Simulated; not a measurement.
# GaP: B_T against temperature, fitted and tested on a withheld row

System: GaP, 1 Ga and 1 P in the cell, space group F-43m. Cell as run: a = 3.928, b = 3.928, c = 3.928 Å, angles 60.0, 60.0, 60.0°, 2 atoms. From the study “How GaP (F-43m) expands on warming”.

Method: DFT RPBE, scalar-relativistic, plane waves, PAW. Settings shared by all rows: cutoff 487.2 eV, 8×8×8 k-mesh, fixed occupations, 2×2×2 q-mesh. The program's warnings: phonon interpolation lacks quadrupole term and thermal expansion settings.

Quasi-harmonic; a, b, c are the run's own cell vectors.

Computed values, one withheld:

| temperature (K) | B_T (GPa) |
| --- | --- |
| 0 | 69.91 |
| 50 | 69.86 |
| 100 | 69.66 |
| 150 | 69.31 |
| 200 | 68.90 |
| 250 | 68.45 |
| 298.15 | 68.01 |
| 300 | 67.99 |
| 350 | 67.52 |
| 400 | 67.04 |
| 450 | 66.56 |
| 500 | 66.08 |
| 550 | 65.59 |
| 600 | 65.10 |
| 650 | 64.62 |
| 700 | 64.13 |
| 750 | ? |
| 800 | 63.15 |

**Question.** What B_T should the row at temperature = 750 K hold? Fit a suitable law to the other rows.

**Law.** Once most modes are excited, both the growth of the volume and the vibrations' own part of the curvature go almost in proportion to T, so B_T is close to a straight line. Only rows from 300 K up are used. In symbols, B_T = c0 + c1 τ, τ = T/100 K, with B_T in GPa.

**Fit.** Least squares on 10 rows: the means are 5.3 for τ and 65.778 for the value; the sums about the means are Sxx = 23.1 and Sxy = -22.379. So c1 = Sxy/Sxx = -0.96879 and c0 = 65.778 − c1 × 5.3 = 70.9126.

| temperature (K) | τ | computed | fit | computed − fit |
| --- | --- | --- | --- | --- |
| 300 | 3 | 67.99 | 68.006 | -0.016 |
| 350 | 3.5 | 67.52 | 67.522 | -0.002 |
| 400 | 4 | 67.04 | 67.037 | 0.003 |
| 450 | 4.5 | 66.56 | 66.553 | 0.007 |
| 500 | 5 | 66.08 | 66.069 | 0.011 |
| 550 | 5.5 | 65.59 | 65.584 | 0.006 |
| 600 | 6 | 65.10 | 65.100 | 0.000 |
| 650 | 6.5 | 64.62 | 64.615 | 0.005 |
| 700 | 7 | 64.13 | 64.131 | -0.001 |
| 800 | 8 | 63.15 | 63.162 | -0.012 |

The modulus falls by 0.969 GPa for each 100 K, 1.4 % of its value at 300 K.

**Prediction.** At temperature = 750 K, τ = 7.5, so the law predicts 63.647 GPa. The computed value is 63.64 GPa, within one unit of its last digit of the prediction. The row lies between fitted rows, so this is an interpolation. The miss is of the size of the rounding of the printed values.

Measured cost: 3.2 min on 2 threads of Arm Neoverse V1, shared host (DFPT phonons and thermal expansion, RPBE, GaP, 2 atoms, k-mesh 8×8×8, cutoff 487.2 eV, q-mesh 2×2×2).

[Hosts, paths, dates, database ids (printed as entryN), source tags and the programs' standing remarks are cut or masked in the printed files.]

[A step with changed settings may run another functional than the one named; its input shows which.]

[Pressures of single members of a volume series are the stress at the run's cutoff; with an incomplete basis they can lie off −dE/dV of the same runs, and they are not shown converged.]
